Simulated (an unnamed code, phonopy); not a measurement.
# BeTe: pressure against volume, fitted and tested on a withheld row

The database entry behind the starting cell differs from later determinations by our own check (an axis about 1.5 % short against later determinations), so it need not match the best structure at ambient conditions.

System: BeTe, 1 Be and 1 Te in the cell, space group F-43m. From the study “Grüneisen parameters and expansion of BeTe (F-43m)”.

Method: DFT LDA, scalar-relativistic, plane waves, PAW (unnamed code). Settings shared by all rows: cutoff 420 eV. The log warns that the k-mesh is coarse for the response calculation and asks for a check on a denser one.

The table, with one value held back:

| volume (Å³/atom) | pressure (GPa) |
| --- | --- |
| 20.78 | 2.061 |
| 21.101 | 0.991 |
| 21.423 | -0.001 |
| 21.744 | ? |
| 22.065 | -1.778 |
| 22.494 | -2.823 |

**Question.** Choose a law, fit it, and give the withheld pressure (volume = 21.744 Å³/atom).

**Law.** The bulk modulus is B = −dP/d ln V, and it changes with volume, so the pressure is fitted as a parabola in u = ln(V/21.744). In symbols, P = c0 + c1 u + c2 u², with pressure in GPa.

**Fit.** Least squares on 5 rows gives c0 = -0.92418, c1 = -60.1751 and c2 = 123.984.

| volume (Å³/atom) | u | computed | fit | computed − fit |
| --- | --- | --- | --- | --- |
| 20.78 | -0.045347 | 2.061 | 2.0595 | 0.0015 |
| 21.101 | -0.030017 | 0.991 | 0.9938 | -0.0028 |
| 21.423 | -0.014873 | -0.001 | -0.0018 | 0.0008 |
| 22.065 | 0.014655 | -1.778 | -1.7794 | 0.0014 |
| 22.494 | 0.033911 | -2.823 | -2.8222 | -0.0008 |

At V = 21.744, where u = 0, the slope gives B = −dP/d ln V = 60.2 GPa. The fit crosses zero pressure at u = -0.0149, V = 21.42 Å³/atom.

**Prediction.** At volume = 21.744 Å³/atom, u = 0, so the law predicts -0.9242 GPa. The computed value is -0.923 GPa, 0.0012 above the prediction (0.1 % of it). The row lies between fitted rows, so this is an interpolation. The miss is smaller than the rms residual of the fit, 0.0016.

Measured cost of this study's runs, whether or not they are used above (unnamed code, LDA, BeTe, 2 atoms, cutoff 420 eV), all on 4 threads of Arm Neoverse V1, shared host:

| run | k-mesh | q-mesh | runs | wall time |
| --- | --- | --- | --- | --- |
| SCF | 6×6×6 | – | 1 | 0.46 s |
| cell relaxation | 8×8×8 | – | 2 | 1.4 to 2.4 s each |
| DFPT phonons | 8×8×8 | 4×4×4 | 6 | 75 to 84 s each |
| SCF | 8×8×8 | – | 5 | 0.6 to 0.63 s each |

[Hosts, paths, dates, database ids (printed as entryN), source tags and the programs' standing remarks are cut or masked in the printed files.]

[A step with changed settings may run another functional than the one named; its input shows which.]
